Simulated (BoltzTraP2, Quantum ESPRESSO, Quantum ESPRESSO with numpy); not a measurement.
# Carriers in MgS, part 2 of 2

How do electrons and holes move in MgS? Find the band edges, their curvature and the transport coefficients against doping.

Quantum ESPRESSO 7.5; DFT PBEsol, scalar-relativistic, plane waves, GBRV ultrasoft pseudopotentials.

So far. Step 6 (Bands along a path): On this path the gap is direct, 3.33 eV, with the valence top at Γ and the conduction bottom at Γ. Step 7 (Curvature at the band edges): The refined gap is 3.329 eV, within a few meV of the value on the ground-state mesh. The valence top is threefold here, which spin–orbit coupling would split.

## Step 8: Transport from the interpolated bands

The bands are interpolated by star functions and summed on a fine mesh. With rigid bands and one relaxation time τ, the Seebeck coefficient is free of τ and the conductivities scale with it.

This step: DFT PBEsol, scalar-relativistic, plane waves, GBRV ultrasoft pseudopotentials (Quantum ESPRESSO with numpy post-processing).

Numbers from this step:

```
hole density-of-states mass at 300 K     : 6.05 m_e, all valleys
electron density-of-states mass at 300 K : 0.259 m_e, all valleys; rough where light
gap used                                 : 3.329 eV
```

Rigid bands, constant relaxation time; rows that the mesh does not resolve are left out; x, y and z agree. Transport, by row, the first 40 of 48 rows:

```
T (K)  doping (cm^-3, + holes)  mu - E_VBM (eV)  S x (uV/K)  sigma/tau x (1/(Ω m s))  kappa_e/tau x (W/(m K s))  S² sigma/tau x (W/(m K² s))  R_H, B along z (cm³/C)  Lorenz number (1e-8 V²/K²)  conductivity mass (m_e)  minority/majority carriers  mean S with tau ~ 1/DOS (uV/K)
  300                 -1.00e21            3.967       -29.1                  6.42e19                    4.65e14                      5.44e10                -0.00628                        2.41                    0.439                    8.50e-68                           -12.9
  300                 -3.00e20            3.772       -47.5                  2.32e19                    1.75e14                      5.25e10                 -0.0211                        2.51                    0.364                    5.30e-64                            13.4
  300                 -1.00e20            3.611       -39.7                  9.22e18                    6.85e13                      1.45e10                 -0.0624                        2.48                    0.305                    8.30e-61                           -11.3
  300                 -3.00e19            3.458       -76.3                  3.07e18                    2.06e13                      1.79e10                  -0.209                        2.23                    0.275                    1.00e-57                             -43
  300                 -1.00e19            3.384      -138.2                  1.07e18                    6.46e12                      2.04e10                  -0.624                        2.01                    0.264                    5.40e-56                           -98.1
  300                 -3.00e18            3.334      -228.5                  3.25e17                    1.83e12                      1.70e10                   -2.07                        1.88                     0.26                    1.20e-54                          -179.7
  300                 -1.00e18              3.3        -319                  1.09e17                    5.96e11                      1.11e10                   -6.22                        1.83                     0.26                    1.30e-53                          -267.3
  300                 -1.00e17            3.238      -515.5                  1.09e16                    5.90e10                       2.89e9                   -62.2                        1.81                    0.259                    1.50e-51                          -462.4
  300                  1.00e17           0.2127       911.8                  1.94e15                    1.01e10                       1.62e9                    51.9                        1.74                     1.45                    1.50e-51                           876.6
  300                  1.00e18           0.1531       713.4                  1.94e16                    1.01e11                       9.89e9                    5.19                        1.74                     1.45                    1.50e-53                           678.2
  300                  3.00e18           0.1247       618.8                  5.83e16                    3.04e11                      2.23e10                    1.73                        1.74                     1.45                    1.70e-54                           583.6
  300                  1.00e19           0.0934       515.1                  1.94e17                    1.01e12                      5.15e10                   0.519                        1.74                     1.45                    1.50e-55                             480
  300                  3.00e19           0.0644       420.8                  5.82e17                    3.05e12                      1.03e11                   0.173                        1.75                     1.45                    1.60e-56                           385.8
  300                  1.00e20           0.0316       318.4                  1.93e18                    1.03e13                      1.96e11                  0.0515                        1.77                     1.46                    1.40e-57                           283.8
  300                  3.00e20          -0.0019       227.6                  5.73e18                    3.15e13                      2.97e11                  0.0169                        1.83                     1.48                    1.20e-58                           194.2
  300                  1.00e21          -0.0505       137.4                  1.86e19                    1.11e14                      3.50e11                 0.00492                        1.99                     1.52                    5.70e-60                             108
  600                 -1.00e21            3.959       -57.1                  6.36e19                    8.96e14                      2.08e11                -0.00629                        2.35                    0.443                    5.60e-34                           -21.8
  600                 -3.00e20            3.752       -86.1                  2.28e19                    3.57e14                      1.69e11                 -0.0212                        2.61                    0.371                    1.00e-31                            18.3
  600                 -1.00e20             3.59       -91.8                  8.96e18                    1.46e14                      7.55e10                  -0.063                        2.71                    0.315                    7.10e-30                           -20.1
  600                 -3.00e19            3.439        -142                  2.96e18                    4.00e13                      5.98e10                  -0.209                        2.25                    0.285                    4.40e-28                           -86.7
  600                 -1.00e19            3.349      -219.2                  1.02e18                    1.26e13                      4.91e10                  -0.627                        2.05                    0.276                    7.60e-27                          -163.2
  600                 -3.00e18            3.274      -316.6                  3.10e17                    3.66e12                      3.11e10                   -2.09                        1.96                    0.272                    1.10e-25                          -259.1
  600                 -1.00e18            3.214      -409.4                  1.04e17                    1.21e12                      1.74e10                   -6.26                        1.94                    0.271                    1.00e-24                          -351.3
  600                 -1.00e17            3.093        -607                  1.04e16                    1.20e11                       3.83e9                   -62.6                        1.93                    0.271                    1.10e-22                          -548.6
  600                  1.00e17           0.4771       999.8                  1.83e15                    1.99e10                       1.83e9                    48.2                        1.81                     1.54                    1.10e-22                           958.3
  600                  1.00e18            0.358       801.4                  1.83e16                    1.99e11                      1.18e10                    4.82                        1.81                     1.54                    1.10e-24                           759.8
  600                  3.00e18           0.3012       706.8                  5.50e16                    5.96e11                      2.75e10                    1.61                        1.81                     1.54                    1.20e-25                           665.2
  600                  1.00e19           0.2388       603.1                  1.83e17                    1.99e12                      6.66e10                   0.482                        1.81                     1.54                    1.10e-26                           561.5
  600                  3.00e19           0.1816       508.6                  5.49e17                    5.97e12                      1.42e11                   0.161                        1.81                     1.54                    1.20e-27                             467
  600                  1.00e20           0.1181       405.4                  1.83e18                    1.99e13                      3.01e11                  0.0481                        1.82                     1.54                    1.00e-28                             364
  600                  3.00e20           0.0576       312.4                  5.46e18                    6.03e13                      5.33e11                  0.0159                        1.84                     1.55                    1.10e-29                           271.3
  600                  1.00e21          -0.0177       214.4                  1.80e19                    2.06e14                      8.27e11                 0.00468                        1.91                     1.57                    7.50e-31                           174.2
  900                 -1.00e21            3.946       -82.6                  6.27e19                    1.29e15                      4.27e11                 -0.0063                        2.29                     0.45                    1.50e-22                           -24.1
  900                 -3.00e20            3.722      -121.3                  2.22e19                    5.20e14                      3.26e11                 -0.0213                        2.61                    0.382                    8.90e-21                             1.9
  900                 -1.00e20            3.554      -147.2                  8.51e18                    2.16e14                      1.84e11                 -0.0638                        2.82                    0.331                    2.30e-19                           -43.5
  900                 -3.00e19              3.4      -207.1                  2.79e18                    6.49e13                      1.20e11                  -0.212                        2.58                    0.303                    5.70e-18                            -123
  900                 -1.00e19            3.292      -287.4                  9.59e17                    2.10e13                      7.92e10                  -0.634                        2.44                    0.294                    6.90e-17                          -207.9
  900                 -3.00e18            3.189      -386.1                  2.91e17                    6.23e12                      4.34e10                   -2.11                        2.38                    0.291                    8.60e-16                          -307.7
  900                 -1.00e18            3.102      -479.3                  9.73e16                    2.07e12                      2.23e10                   -6.33                        2.36                     0.29                    8.00e-15                          -401.2
  900                 -1.00e17            2.922        -677                  9.74e15                    2.06e11                       4.47e9                   -63.3                        2.35                    0.289                    8.10e-13                          -599.1
```

Mean of the diagonal. The Seebeck coefficient by p-type doping:

```
p-type doping (cm^-3)  300 K (μV/K)  600 K (μV/K)  900 K (μV/K)
               1.0e17           912          1000          1052
               1.0e18           713           801           854
               3.0e18           619           707           759
               1.0e19           515           603           656
               3.0e19           421           509           561
               1.0e20           318           405           458
               3.0e20           228           312           364
               1.0e21           137           214           263
```

The density of states by energy, zero at the valence-band maximum; read off at these points:

energy (eV), density of states (states/eV/cell) and a bar:
```
   -1.500       1.39 ############
   -1.250       1.80 ################
   -1.000       2.98 ###########################
   -0.750       3.05 ###########################
   -0.500       3.21 #############################
   -0.380       3.33 ##############################
   -0.250       2.15 ###################
    0.000       0.31 ###
    0.250       0.00 
    0.500       0.00 
    0.750       0.00 
    1.000       0.00 
    1.250       0.00 
    1.500       0.00 
    1.750       0.00 
    2.000       0.00 
    2.250       0.00 
    2.500       0.00 
    2.750       0.00 
    3.000       0.00 
    3.250       0.00 
    3.500       0.02 
    3.750       0.10 #
    4.000       0.23 ##
    4.250       0.35 ###
    4.500       0.47 ####
    4.750       0.68 ######
```

Settings: bands on 20×20×20 points, 1607 star functions (5 a point), sums on 120×120×120; no shift of the gap.

The thermal density-of-states mass of electrons, 0.26 mₑ, agrees with 0.25 mₑ from the curvature and the valley count.

## Step 9: The same bands in BoltzTraP2

BoltzTraP2 reads the same dense bands, as an independent check.

This step: DFT PBEsol, scalar-relativistic, plane waves, GBRV ultrasoft pseudopotentials; rigid bands, constant relaxation time (BoltzTraP2 26.3.1).

On the command line:

```console
$ btp2 -vv -n 4 interpolate -m 10 -e -0.13 -E 0.13 x.save
$ btp2 -vv -n 4 integrate interpolation.bt2 300:801:250
```

It took 6 s on 4 threads of Arm Neoverse V2, shared host; peak memory 0.64 GiB.

Resolved: 1.6 or more steps of the interpolation mesh to the thermal or Fermi wavevector, and some 400 points in the thermal shell; interpolated between the rows of .condtens and .halltens to the stated doping; x, y and z agree. Transport, by row:

```
T (K)  doping (cm^-3, + holes)  mu - E_VBM (eV)  S x (uV/K)  sigma/tau x (1/(Ω m s))  kappa_e/tau x (W/(m K s))  R_H xyz, B along z (cm³/C)  resolved by the mesh
  300                 -1.00e21            3.967       -30.6                  6.39e19                    4.69e14                     -0.0063                   yes
  300                 -3.00e20            3.772       -50.8                  2.29e19                    1.75e14                     -0.0213                   yes
  300                 -1.00e20             3.61       -36.8                  9.42e18                    6.78e13                     -0.0612                   yes
  300                 -3.00e19            3.457       -76.1                  3.04e18                    2.02e13                      -0.211                    no
  300                 -1.00e19            3.382      -137.2                  1.06e18                    6.32e12                      -0.627                    no
  300                 -1.00e18            3.299      -315.4                  1.10e17                    6.04e11                       -6.15                    no
  300                  1.00e18           0.1531         714                  1.93e16                    9.98e10                        5.17                   yes
  300                  1.00e19           0.0934       515.9                  1.92e17                    1.01e12                       0.517                   yes
  300                  3.00e19           0.0645       421.5                  5.77e17                    3.03e12                       0.172                   yes
  300                  1.00e20           0.0315         319                  1.92e18                    1.02e13                      0.0513                   yes
  300                  3.00e20           -0.002       228.1                  5.70e18                    3.14e13                      0.0168                   yes
  300                  1.00e21          -0.0508       137.7                  1.85e19                    1.11e14                      0.0049                   yes
  550                 -1.00e21            3.961         -53                  6.38e19                    8.26e14                    -0.00628                   yes
  550                 -3.00e20            3.756         -80                  2.28e19                    3.28e14                     -0.0212                   yes
  550                 -1.00e20            3.594       -82.1                  9.08e18                    1.32e14                     -0.0624                   yes
  550                 -3.00e19            3.443      -131.5                  2.96e18                    3.65e13                      -0.211                   yes
  550                 -1.00e19            3.355      -206.4                  1.02e18                    1.14e13                      -0.631                   yes
  550                 -1.00e18            3.228      -395.2                  1.04e17                    1.10e12                       -6.28                   yes
  550                  1.00e18           0.3221       790.2                  1.84e16                    1.81e11                        4.86                   yes
  550                  1.00e19           0.2128         592                  1.84e17                    1.82e12                       0.486                   yes
  550                  3.00e19           0.1604       497.5                  5.52e17                    5.48e12                       0.162                   yes
  550                  1.00e20           0.1019       394.4                  1.84e18                    1.83e13                      0.0485                   yes
  550                  3.00e20            0.046       301.6                  5.49e18                    5.56e13                       0.016                   yes
  550                  1.00e21          -0.0247       204.2                  1.80e19                    1.91e14                     0.00472                   yes
  800                 -1.00e21            3.951       -74.5                  6.31e19                    1.16e15                    -0.00629                   yes
  800                 -3.00e20            3.733      -109.7                  2.24e19                    4.70e14                     -0.0213                   yes
  800                 -1.00e20            3.567      -128.8                  8.69e18                    1.93e14                     -0.0634                   yes
  800                 -3.00e19            3.415      -185.5                  2.85e18                    5.65e13                      -0.211                   yes
  800                 -1.00e19            3.312      -264.4                  9.78e17                    1.81e13                      -0.634                   yes
  800                 -1.00e18             3.14      -455.5                  9.93e16                    1.77e12                       -6.33                   yes
  800                  1.00e18           0.5066       838.9                  1.78e16                    2.50e11                        4.64                   yes
  800                  1.00e19           0.3477       640.7                  1.78e17                    2.53e12                       0.464                   yes
  800                  3.00e19           0.2716       546.2                  5.34e17                    7.59e12                       0.155                   yes
  800                  1.00e20           0.1875       442.8                  1.78e18                    2.53e13                      0.0463                   yes
  800                  3.00e20           0.1085       349.3                  5.32e18                    7.63e13                      0.0154                   yes
  800                  1.00e21           0.0143       249.4                  1.76e19                    2.57e14                     0.00454                   yes
```

Where its mesh resolves the carriers it lies within 4 µV/K of the own sums, in the mean over directions.

## Step 10: Results

| Property | Result |
| --- | --- |
| gap | 3.329 eV, direct |
| valence-band maximum | Γ |
| conduction-band minimum | Γ |
| electron masses (mₑ) | 0.25, 0.25, 0.25 |
| hole masses along [100], from the top branch down (mₑ) | 1.45, 1.45, 0.314 |
| hole masses along [111], from the top branch down (mₑ) | 3.8, 3.8, 0.248 |
| Seebeck coefficient at 300 K, n-type 1e19 cm⁻³ (x, y, z) | -138, -138, -138 µV/K |
| Seebeck coefficient at 300 K, p-type 1e19 cm⁻³ (x, y, z) | 515, 515, 515 µV/K |

In words: MgS has a direct gap of 3.33 eV at this level, from Γ to Γ, with conductivity masses of 0.25 mₑ (from the curvature) for electrons and 1.4 mₑ (thermal average) for holes. The conduction valley is nearly isotropic. The valence top is 3-fold degenerate, so holes have several branches whose masses depend on direction. At 1e20 cm⁻³ and 300 K the power factor over τ is larger for holes, by a factor of 14; equal relaxation times are assumed, which favours heavy bands. BoltzTraP2 and the finer own interpolation differ by 1 µV/K in the median over 9 shared points, 3 at most. Between 1e17 and 1e18 cm⁻³ the Seebeck coefficient of holes falls by 198 µV/K, the (k/e) ln 10 = 198 µV/K a decade of a non-degenerate gas. Semilocal functionals usually give gaps that are too small, and light masses that are too light along with them. Without spin–orbit coupling the valence top is threefold; the coupling would split off one band and change the heavy-hole masses.

[Launcher and loader lines and one remark on files are left out of these logs.]

[Logs are printed without paths, hosts, clocks, repeated set-up lines and the standing remarks that a program may print on its own settings, such as how far it seeks lower states.]

[Hosts, paths, dates, database ids (printed as entryN), source tags and the programs' standing remarks are cut or masked in the printed files.]
